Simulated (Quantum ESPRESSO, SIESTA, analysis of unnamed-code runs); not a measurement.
## Where Si_Al puts its levels in AlAs (F-43m) (SIESTA)

Question: at which Fermi levels does Si_Al in AlAs (F-43m) change its charge? Model: a cell of 54 host atoms with 1 Al taken out and 1 Si put in.

Method: SIESTA numerical-orbital DFT, PBEsol, DZP basis, PseudoDojo 0.4.1 potentials converted to PSML; charged supercells in a uniform background, point-charge correction with alignment at far sites, in SIESTA 5.4.2.

### Step 1. The structure

The cell holds 54 atoms: 26 Al, 27 As and 1 Si. Cell: a = 12.091 Å, b = 12.091 Å, c = 12.091 Å, α = 59.9°, β = 59.9°, γ = 59.9°. It derives from AlAs (space group F-43m). Nearest the centre at fractional (0.333, 0.667, 0.667): Si35 at 0.00 Å, As18 at 2.47 Å, As34 at 2.47 Å, As30 at 2.47 Å, As36 at 2.47 Å, Al21 at 4.03 Å, Al5 at 4.03 Å, Al25 at 4.03 Å.

Structure file:

```xyz
54
Lattice="0.0079 8.5500 8.5500 8.5500 0.0079 8.5500 8.5500 8.5500 0.0079" Properties=species:S:1:pos:R:3 pbc="T T T"
Al    0.0004    0.0004    0.0004
As    1.4252    1.4252    1.4252
Al    2.8504    2.8504    0.0030
As    4.2752    4.2752    1.4278
Al    5.7004    5.7004    0.0056
As    7.1252    7.1252    1.4305
Al    2.8504    0.0030    2.8504
As    4.2752    1.4278    4.2752
Al    5.7004    2.8530    2.8530
As    7.1252    4.2778    4.2778
Al    8.5503    5.7030    2.8556
As    9.9752    7.1278    4.2805
Al    5.7004    0.0056    5.7004
As    7.1252    1.4305    7.1252
Al    8.5503    2.8556    5.7030
As    9.9752    4.2805    7.1278
Al   11.4003    5.7056    5.7056
As   12.8252    7.1304    7.1304
Al    0.0030    2.8504    2.8504
As    1.4278    4.2752    4.2752
Al    2.8530    5.7004    2.8530
As    4.2778    7.1252    4.2778
Al    5.7030    8.5503    2.8556
As    7.1278    9.9752    4.2805
Al    2.8530    2.8530    5.7004
As    4.2778    4.2778    7.1252
Al    5.7030    5.7030    5.7030
As    7.1278    7.1278    7.1278
Al    8.5530    8.5530    5.7056
As    9.9778    9.9778    7.1304
Al    5.7030    2.8556    8.5503
As    7.1278    4.2805    9.9752
Al    8.5530    5.7056    8.5530
As    9.9778    7.1304    9.9778
Si   11.4029    8.5556    8.5556
As   12.8278    9.9804    9.9804
Al    0.0056    5.7004    5.7004
As    1.4305    7.1252    7.1252
Al    2.8556    8.5503    5.7030
As    4.2805    9.9752    7.1278
Al    5.7056   11.4003    5.7056
As    7.1304   12.8252    7.1304
Al    2.8556    5.7030    8.5503
As    4.2805    7.1278    9.9752
Al    5.7056    8.5530    8.5530
As    7.1304    9.9778    9.9778
Al    8.5556   11.4029    8.5556
As    9.9804   12.8278    9.9804
Al    5.7056    5.7056   11.4003
As    7.1304    7.1304   12.8252
Al    8.5556    8.5556   11.4029
As    9.9804    9.9804   12.8278
Al   11.4056   11.4056   11.4056
As   12.8304   12.8304   12.8304
```

Screening for the image-charge correction: ε∞ = 10.53, ε0 = 12.59, from a response run on this crystal (DFPT, PBEsol, Quantum ESPRESSO) at that run's own cell.

The cell's shortest repeat is 12.1 Å.

The primitive cell was relaxed at this level beforehand, to 46.23 Å³.

The defect-free supercell was relaxed beforehand, from displaced atoms: they ended at most 0.01 Å from the sites they started about, so the symmetric structure holds.

### Step 2. Band edges

Levels are counted from the valence top, which comes from the unit cell, dense mesh; the energy of the host comes from the defect-free supercell at the defects' own k-points, so that the host's part of the sampling error cancels.

Input file host.fdf:

```
SystemName                      AlAs
SystemLabel                     host
NumberOfSpecies                 2
NumberOfAtoms                   2
%block ChemicalSpeciesLabel
  1   13 Al
  2   33 As
%endblock ChemicalSpeciesLabel
LatticeConstant                 1.0 Ang
%block LatticeVectors
     0.002620000     2.849984000     2.849984000
     2.849984000     0.002620000     2.849984000
     2.849984000     2.849984000     0.002620000
%endblock LatticeVectors
AtomicCoordinatesFormat         Fractional
%block AtomicCoordinatesAndAtomicSpecies
     0.000068741     0.000068741     0.000068741  1
     0.249926875     0.249926875     0.249926875  2
%endblock AtomicCoordinatesAndAtomicSpecies
%block kgrid.MonkhorstPack
   10   0   0  0.00
    0  10   0  0.00
    0   0  10  0.00
%endblock kgrid.MonkhorstPack
XC.Functional                   GGA
XC.Authors                      PBEsol
PAO.BasisSize                   DZP
PAO.EnergyShift                 0.005 Ry
Mesh.Cutoff                     300 Ry
OccupationFunction              FD
ElectronicTemperature           0.01 eV
MaxSCFIterations                150
SCF.MustConverge                true
SCF.Mixer.Method                Pulay
SCF.Mixer.Weight                0.2
SCF.Mixer.History               10
SCF.DM.Tolerance                1.0e-4
SCF.H.Tolerance                 1.0e-3 eV
WriteForces                     true
Charge.Mulliken                 end
```

Run with:

```sh
$ OMP_NUM_THREADS=1 siesta host.fdf > host.out
```

What it wrote:

```text
Version         : 5.4.2

                           ***********************
                           *  WELCOME TO SIESTA  *
                           ***********************

[...]
reinit: Reading from file host.fdf

reinit: -----------------------------------------------------------------------
reinit: System Name: AlAs
reinit: -----------------------------------------------------------------------
reinit: System Label: host
reinit: -----------------------------------------------------------------------

initatom: Reading input for the pseudopotentials and atomic orbitals ----------
Species number:   1 Atomic number:   13 Label: Al
Species number:   2 Atomic number:   33 Label: As

[... pseudopotential checks and orbital generation ...]

prinput: Basis input

PAO.BasisType split

%block ChemicalSpeciesLabel
    1   13 Al                      # Species index, atomic number, species label
    2   33 As                      # Species index, atomic number, species label
%endblock ChemicalSpeciesLabel

%block PAO.Basis                 # Define Basis set
# WARNING: This information might be incomplete!
[...]
(Free)E + p*V (eV/cell)    -2945.8793
Target enthalpy (eV/cell)    -2945.8670
[...]
siesta: Final energy (eV):
siesta:  Band Struct. =    -477.781106
siesta:       Kinetic =    2094.732736
siesta:       Hartree =    1025.460157
siesta:         Exch. =    -629.533925
siesta:         Corr. =     -39.760155
siesta:   Exch.-corr. =    -669.294080
siesta:  Ion-electron =   -4159.135716
siesta:       Ion-ion =   -1237.630123
siesta:         Total =   -2945.867026
siesta:         Fermi =      -4.866409
[...]
siesta: Stress tensor (static) (eV/Ang**3):
siesta:     0.000267   -0.000277   -0.000277
siesta:    -0.000277    0.000267   -0.000277
siesta:    -0.000277   -0.000277    0.000267
[...]
siesta: Cell volume =         46.233628 Ang**3
[...]
siesta: Pressure (static):
siesta:                Solid            Molecule  Units
siesta:          -0.00000290         -0.00000292  Ry/Bohr**3
siesta:          -0.00026654         -0.00026794  eV/Ang**3
siesta:          -0.42704974         -0.42929517  kBar
[...]
mulliken: Qtot =       18.000

Mulliken Atomic Populations:
Atom #   charge [q] valence [e]  Species
     1    -0.460703    3.460703  Al
     2     0.460703   14.539297  As
 Total     0.000000

Job completed
```

The job ended after 20 s (1 MPI rank of Arm Neoverse V1, shared host; peak memory 0.2 GiB).

The gap at this level is 1.52 eV.

Test of the sampling: at one point at (¼, ¼, ¼) the host's energy lies 98 meV an atom above its value on the primitive cell's dense mesh, too far, so all defect runs take a 2×2×2 mesh.

### Step 3. Relaxing each charge state

Each state starts from the atoms near the defect displaced at random, so that no symmetry of the ideal site is imposed. An odd electron count needs spin polarisation, and the total moment is held fixed to keep the state apart from its neighbours in spin. Charge 0 is shown in full.

Input file defect.fdf:

```
SystemName                      Al26SiAs27
SystemLabel                     defect
NumberOfSpecies                 3
NumberOfAtoms                   54
%block ChemicalSpeciesLabel
  1   13 Al
  2   33 As
  3   14 Si
%endblock ChemicalSpeciesLabel
LatticeConstant                 1.0 Ang
%block LatticeVectors
     0.007860000     8.549952000     8.549952000
     8.549952000     0.007860000     8.549952000
     8.549952000     8.549952000     0.007860000
%endblock LatticeVectors
AtomicCoordinatesFormat         Fractional
%block AtomicCoordinatesAndAtomicSpecies
     0.000022914     0.000022914     0.000022914  1
     0.083308958     0.083308958     0.083308958  2
     0.000022914     0.000022914     0.333356247  1
     0.083308958     0.083308958     0.416642292  2
     0.002426911    -0.004729378     0.666614816  1
     0.083308958     0.083308958     0.749975625  2
     0.000022914     0.333356247     0.000022914  1
     0.083308958     0.416642292     0.083308958  2
     0.000022914     0.333356247     0.333356247  1
     0.083308958     0.416642292     0.416642292  2
     0.000022914     0.333356247     0.666689580  1
     0.083308958     0.416642292     0.749975625  2
     0.002505943     0.662376742     0.002914892  1
     0.083308958     0.749975625     0.083308958  2
     0.000022914     0.666689580     0.333356247  1
     0.083308958     0.749975625     0.416642292  2
    -0.003627985     0.665242881     0.670947847  1
     0.080576341     0.749933758     0.747982014  2
     0.333356247     0.000022914     0.000022914  1
     0.416642292     0.083308958     0.083308958  2
     0.335130416    -0.001929207     0.337135741  1
     0.416642292     0.083308958     0.416642292  2
     0.333496839     0.004724383     0.663820661  1
     0.416642292     0.083308958     0.749975625  2
     0.332191518     0.329963665    -0.000036449  1
     0.416642292     0.416642292     0.083308958  2
     0.333356247     0.333356247     0.333356247  1
     0.416642292     0.416642292     0.416642292  2
     0.334125160     0.337164885     0.662316601  1
     0.419138885     0.411793082     0.750221788  2
     0.328396956     0.667847842     0.002664005  1
     0.416642292     0.749975625     0.083308958  2
     0.334010380     0.669423643     0.334866101  1
     0.419123409     0.750129453     0.411818170  2
     0.337821310     0.667371984     0.663569909  3
     0.414042708     0.748699770     0.748890422  2
     0.666689580     0.000022914     0.000022914  1
     0.749975625     0.083308958     0.083308958  2
     0.666689580     0.000022914     0.333356247  1
     0.749975625     0.083308958     0.416642292  2
     0.666689580     0.000022914     0.666689580  1
     0.749975625     0.083308958     0.749975625  2
     0.666689580     0.333356247     0.000022914  1
     0.749975625     0.416642292     0.083308958  2
     0.666689580     0.333356247     0.333356247  1
     0.749975625     0.416642292     0.416642292  2
     0.667824365     0.331929710     0.662908911  1
     0.749975625     0.416642292     0.749975625  2
     0.666689580     0.666689580     0.000022914  1
     0.749975625     0.749975625     0.083308958  2
     0.666404855     0.662136102     0.336706590  1
     0.749975625     0.749975625     0.416642292  2
     0.668812527     0.668282618     0.668011171  1
     0.749975625     0.749975625     0.749975625  2
%endblock AtomicCoordinatesAndAtomicSpecies
%block kgrid.MonkhorstPack
    2   0   0  0.50
    0   2   0  0.50
    0   0   2  0.50
%endblock kgrid.MonkhorstPack
XC.Functional                   GGA
XC.Authors                      PBEsol
PAO.BasisSize                   DZP
PAO.EnergyShift                 0.005 Ry
Mesh.Cutoff                     300 Ry
Spin                            polarized
%block DM.InitSpin
    18   0.200
    30   0.200
    34   0.200
    35   0.200
    36   0.200
%endblock DM.InitSpin
Spin.Fix                        true
Spin.Total                      1.0
OccupationFunction              FD
ElectronicTemperature           0.01 eV
MaxSCFIterations                150
SCF.MustConverge                true
SCF.Mixer.Method                Pulay
SCF.Mixer.Weight                0.1
SCF.Mixer.History               10
SCF.DM.Tolerance                3.0e-4
SCF.H.Tolerance                 3.0e-3 eV
WriteForces                     true
Charge.Mulliken                 end
SaveRho                         true
SaveElectrostaticPotential      true
Charge.Hirshfeld                end
Charge.Voronoi                  end
MD.TypeOfRun                    Broyden
MD.Steps                        90
MD.MaxForceTol                  0.04 eV/Ang
MD.MaxDispl                     0.15 Ang
WriteCoorStep                   true
AtomCoorFormatOut               Fractional
```

Run with:

```sh
$ OMP_NUM_THREADS=1 siesta defect.fdf > defect.out
```

What it wrote:

```text
Version         : 5.4.2

                           ***********************
                           *  WELCOME TO SIESTA  *
                           ***********************

[...]
reinit: Reading from file defect.fdf

reinit: -----------------------------------------------------------------------
reinit: System Name: Al26SiAs27
reinit: -----------------------------------------------------------------------
reinit: System Label: defect
reinit: -----------------------------------------------------------------------

[...]
initatom: Reading input for the pseudopotentials and atomic orbitals ----------
Species number:   1 Atomic number:   13 Label: Al
Species number:   2 Atomic number:   33 Label: As
Species number:   3 Atomic number:   14 Label: Si

[... pseudopotential checks and orbital generation ...]

prinput: Basis input

PAO.BasisType split

%block ChemicalSpeciesLabel
    1   13 Al                      # Species index, atomic number, species label
    2   33 As                      # Species index, atomic number, species label
    3   14 Si                      # Species index, atomic number, species label
%endblock ChemicalSpeciesLabel

%block PAO.Basis                 # Define Basis set
# WARNING: This information might be incomplete!
Al                    2                    # Species label, number of l-shells
 n=3   0   2                         # n, l, Nzeta
   6.641      4.635
   1.000      1.000
 n=3   1   2 P   1                   # n, l, Nzeta, Polarization, NzetaPol
   8.738      6.223
[...]
As                    4                    # Species label, number of l-shells
 n=4   0   2                         # n, l, Nzeta
[...]
n=4   1   2                         # n, l, Nzeta
[...]
n=3   2   1                         # n, l, Nzeta
   2.743
   1.000
 n=4   2   1                         # n, l, Nzeta
   6.885
   1.000
Si                    2                    # Species label, number of l-shells
 n=3   0   2                         # n, l, Nzeta
[...]
n=3   1   2 P   1                   # n, l, Nzeta, Polarization, NzetaPol
[...]
%endblock PAO.Basis

prinput: ----------------------------------------------------------------------

coor:   Atomic-coordinates input format  =     Fractional

[...]
siesta: System type = bulk

initatomlists: Number of atoms, orbitals, and projectors:     54   837   972

[... echo of the settings ...]

siesta: k-grid: Number of k-points = 4
siesta: k-points from Monkhorst-Pack grid
siesta: k-cutoff (effective) =    12.080 Ang
siesta: k-point supercell and displacements
siesta: k-grid:     2     0     0      0.500
siesta: k-grid:     0     2     0      0.500
siesta: k-grid:     0     0     2      0.500

diag: Algorithm                                     = D&C
[...]
scf:    4   -79588.422805   -79588.422794   -79588.422794  0.000044 -3.579365 -5.216318  0.001511
     spin moment: {S} , |S| = {        0.0        0.0    1.00000 }     1.00000

SCF Convergence by DM+H criterion
[...]
SCF cycle converged after 4 iterations

[...]
siesta: E_KS(eV) =           -79588.4228

siesta: Atomic forces (eV/Ang):
     1    0.003961    0.006795   -0.009282
     2   -0.002148   -0.003538   -0.002835
     3    0.001687   -0.005023    0.000714
[...]
53   -0.019097   -0.009824   -0.007487
    54   -0.033174   -0.002986   -0.003402
   Tot    0.005799   -0.013540    0.006532
   Max    0.033174
   Res    0.009069    sqrt( Sum f_i^2 / 3N )
   Max    0.033174    constrained

Stress tensor Voigt[x,y,z,yz,xz,xy] (kbar):        2.52        2.49        2.51        1.65        1.66        1.65
[...]
outcoor: Relaxed atomic coordinates (fractional):
   -0.00035972    0.00047560   -0.00013023   1       1  Al
    0.08321628    0.08312679    0.08346220   2       2  As
   -0.00000621    0.00013864    0.33324990   1       3  Al
    0.08361279    0.08288506    0.41669916   2       4  As
    0.00121596   -0.00014641    0.66588419   1       5  Al
    0.08286688    0.08333972    0.75009710   2       6  As
[...]
0.33399833    0.66537226    0.66558602   3      35  Si
[...]
0.66964593    0.66461122    0.33372006   1      51  Al
    0.75019305    0.75012638    0.41684707   2      52  As
    0.66778374    0.66548948    0.66591146   1      53  Al
    0.74857123    0.75070378    0.75106946   2      54  As

[...]
siesta: Final energy (eV):
siesta:  Band Struct. =  -12925.441659
siesta:       Kinetic =   56574.681004
siesta:       Hartree =   27665.907487
[...]
siesta:         Exch. =  -17006.367385
siesta:         Corr. =   -1074.942313
[...]
siesta:   Exch.-corr. =  -18081.309698
siesta:  Ion-electron = -112284.185590
siesta:       Ion-ion =  -33463.515997
[...]
siesta:         Total =  -79588.422794
siesta:      Fermi_up =      -3.579365
siesta:      Fermi_dn =      -5.216318

siesta: Stress tensor (static) (eV/Ang**3):
siesta:     0.001570    0.001032    0.001036
siesta:     0.001032    0.001556    0.001031
siesta:     0.001036    0.001031    0.001569

siesta: Cell volume =       1248.307959 Ang**3

siesta: Pressure (static):
siesta:                Solid            Molecule  Units
siesta:          -0.00001704         -0.00001601  Ry/Bohr**3
siesta:          -0.00156485         -0.00146970  eV/Ang**3
siesta:          -2.50716402         -2.35471961  kBar

[...]
mulliken: Qtot =      244.000

[...]
mulliken: Qtot =      243.000

Mulliken Atomic Populations:
Atom #   charge [q] valence [e]      Sz [e]  Species
     1    -0.458213    3.458213    0.017234  Al
     2     0.461814   14.538186    0.002829  As
     3    -0.457893    3.457893    0.017455  Al
     4     0.472339   14.527661    0.004765  As
     5    -0.478120    3.478120    0.041459  Al
     6     0.472749   14.527251    0.004298  As
[...]
35    -0.062169    4.062169    0.111130  Si
[...]
51    -0.478352    3.478352    0.040999  Al
    52     0.472690   14.527310    0.004313  As
    53    -0.475824    3.475824    0.024429  Al
    54     0.452937   14.547063    0.006148  As
 Total     0.000000                1.000000

[...]
Job completed
```

Wall time 48 min (1 MPI rank); peak memory 1.5 GiB.

The steps and moves of this run count from the displaced start.

Step by step:

| step | energy less that of the first step (eV) | largest force (eV/Å) |
| --- | --- | --- |
| 0 | 0.0000 | 1.0175 |
| 1 | -0.1450 | 0.7292 |
| 2 | -0.2797 | 0.1994 |
| 3 | -0.2933 | 0.1138 |
| 4 | -0.2989 | 0.0461 |
| 5 | -0.3007 | 0.0335 |

The atoms that moved most (Å):

| atom | dx | dy | dz | length |
| --- | --- | --- | --- | --- |
| As18 | -0.004 | 0.070 | 0.038 | 0.080 |
| As34 | 0.055 | 0.046 | -0.020 | 0.074 |
| As30 | 0.049 | -0.025 | 0.041 | 0.069 |
| Al33 | -0.035 | -0.028 | -0.041 | 0.061 |
| Al53 | -0.042 | -0.027 | -0.033 | 0.059 |
| Si35 | 0.000 | -0.015 | -0.050 | 0.052 |
| Al17 | -0.041 | -0.011 | 0.025 | 0.049 |
| Al51 | -0.004 | 0.002 | 0.049 | 0.049 |

Neighbours of Si35 at the end:

| atom | distance (Å) |
| --- | --- |
| As34 | 2.434 |
| As30 | 2.435 |
| As18 | 2.435 |
| As36 | 2.437 |
| Al29 | 4.016 |
| Al33 | 4.019 |
| Al5 | 4.030 |
| Al51 | 4.032 |
| Al21 | 4.032 |
| Al47 | 4.036 |
| Al53 | 4.039 |
| Al25 | 4.040 |
| Al17 | 4.041 |
| Al13 | 4.043 |
| Al31 | 4.046 |
| Al23 | 4.059 |

[end of part 1 of 2]

[Logs are printed without paths, hosts, clocks, repeated set-up lines and the standing remarks that a program may print on its own settings, such as how far it seeks lower states.]

[Hosts, paths, dates, database ids (printed as entryN), source tags and the programs' standing remarks are cut or masked in the printed files.]

[For some hosts the program warned that the k-mesh of the response run may be too coarse for force constants and the static dielectric constant; such warnings are not shown here.]

[Charge tables in the logs are Mulliken or Hirshfeld populations, whose sizes and signs can differ; where basis functions stand at a vacancy, SIESTA counts their charge against the missing atom's valence.]

[In relaxation paths of CP2K, step 0 can be the structure after the first move, since the trajectory file begins there, and the last row can be the final structure solved once more.]

[This study's Quantum ESPRESSO runs used version 7.5.]
